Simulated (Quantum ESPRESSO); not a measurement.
## MgO (Periclase): electronic free energy of the static lattice less the lowest against volume, fitted and tested on a withheld row

The database entry behind the starting cell differs from later determinations by our own check (about 0.1 % long), so it need not match the best structure at ambient conditions.

System: MgO (Periclase), 1 Mg and 1 O in the cell, space group Fm-3m. From the study “MgO (Periclase): from strain to phonon shift”.

Method: DFT LDA, scalar-relativistic, plane waves, PseudoDojo norm-conserving pseudopotentials (Quantum ESPRESSO 7.5). Settings shared by all rows: cutoff 92 Ry, 12×12×12 k-mesh, fixed occupations, SCF threshold 1.00e-12 Ry.

Each row is one run; the cell is scaled evenly and the fractional positions agree within 0.0002.

Results; the value marked ? is withheld (times on 4 MPI ranks of Arm Neoverse V1, shared host):

```csv
volume (Å³/atom),electronic free energy of the static lattice less the lowest (meV/atom),time
8.4609,19.38,10 s
8.7309,4.60,7.9 s
9.001,0.00,8.2 s
9.271,?,9.3 s
9.541,15.74,8.4 s
```

**Question.** Fit the rows given and predict the electronic free energy of the static lattice less the lowest at volume = 9.271 Å³/atom.

**Law.** Energy against volume follows the Birch–Murnaghan form, which is a polynomial in the Eulerian strain: second order (which fixes B′ at 4), a parabola in t = (V/9.001)^(−2/3) − 1. In symbols, E = c0 + c1 t + c2 t², with electronic free energy of the static lattice less the lowest in meV/atom.

**Fit.** Least squares on 4 rows gives c0 = -0.0076887, c1 = 1.5439 and c2 = 10891.6.

```csv
volume (Å³/atom),t,computed,fit,computed − fit
8.4609,0.042116,19.38,19.377,0.003
8.7309,0.020519,4.60,4.610,-0.010
9.001,0,0.00,-0.008,0.008
9.541,-0.038097,15.74,15.741,-0.001
```

The slope vanishes at t = -7.09e-5, so the minimum lies at V = 9.001 × (1 + t)^(−3/2) = 9.002 Å³/atom. There B = V d²E/dV² = (4/9)(1 + t)² (d²E/dt²) / V = 172 GPa.

**Prediction.** At volume = 9.271 Å³/atom, t = -0.019511, so the law predicts 4.108 meV/atom. The computed value is 4.13 meV/atom, 0.022 above the prediction. The row lies between fitted rows, so this is an interpolation.

[Host names and launcher messages were left out of these logs when they were recorded.]

[Logs are printed without paths, hosts, clocks, repeated set-up lines and the standing remarks that a program may print on its own settings, such as how far it seeks lower states.]

[Hosts, paths, dates, database ids (printed as entryN), source tags and the programs' standing remarks are cut or masked in the printed files.]
